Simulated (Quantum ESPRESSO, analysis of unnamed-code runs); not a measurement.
# Calculated records

Some values are withheld and marked by numbers in brackets.

## Vibrations at H_i in SiC (P6_3mc) from displaced atoms (Quantum ESPRESSO)

The cell holds 109 atoms: 54 Si, 54 C and 1 H. Cell: a = 9.282 Å, b = 9.282 Å, c = 15.181 Å, α = 90.0°, β = 90.0°, γ = 120.0°. It derives from SiC. Nearest the centre at fractional (0.491, 0.509, 0.566): H109 at 0.27 Å, C59 at 1.04 Å, Si101 at 1.94 Å, Si53 at 1.95 Å, Si51 at 2.02 Å, C57 at 2.27 Å, C71 at 2.29 Å, C23 at 2.29 Å. The cell carries charge +1.

- method: Quantum ESPRESSO plane-wave DFT, PBE, GBRV 1.5 PBE potentials; relaxation of all atoms of a defect supercell at fixed charge in a uniform background (and 2 further levels or steps)
- program: Quantum ESPRESSO 7.5 and analysis of the unnamed code runs 0.2.0
- settings of one run: cutoff 612.256 eV, 224 bands, valence C: 4.0, Si: 4.0, H: 1.0 e, potential kinds C: us, Si: us, H: us
- cost: 37 runs, 74 min in all on 4 MPI ranks of Arm Neoverse V1, shared host (the runs of this entry)
- notes: The cell carries charge +1 in a uniform background. The program’s warnings: negative rho. Limits: harmonic modes at zero temperature, one cell at the zone centre, and PBE’s own bond lengths, which move frequencies by a few per cent; hydrogen in a bridge or a short hydrogen bond is strongly anharmonic, and modes on the outer displaced atoms depend on the cut.
- atoms displaced: 6
- highest modes: [1]
- highest mode lies on: H109, share 0.92

Fill in the bracketed values.

[1] highest modes (H_i (antibonding, by C)): 2744, 1090, 778, 729 cm⁻¹. The highest mode lies at 2744 cm⁻¹, with a share of 0.92 on H109.

[Hosts, paths, dates, database ids (printed as entryN), source tags and the programs' standing remarks are cut or masked in the printed files.]
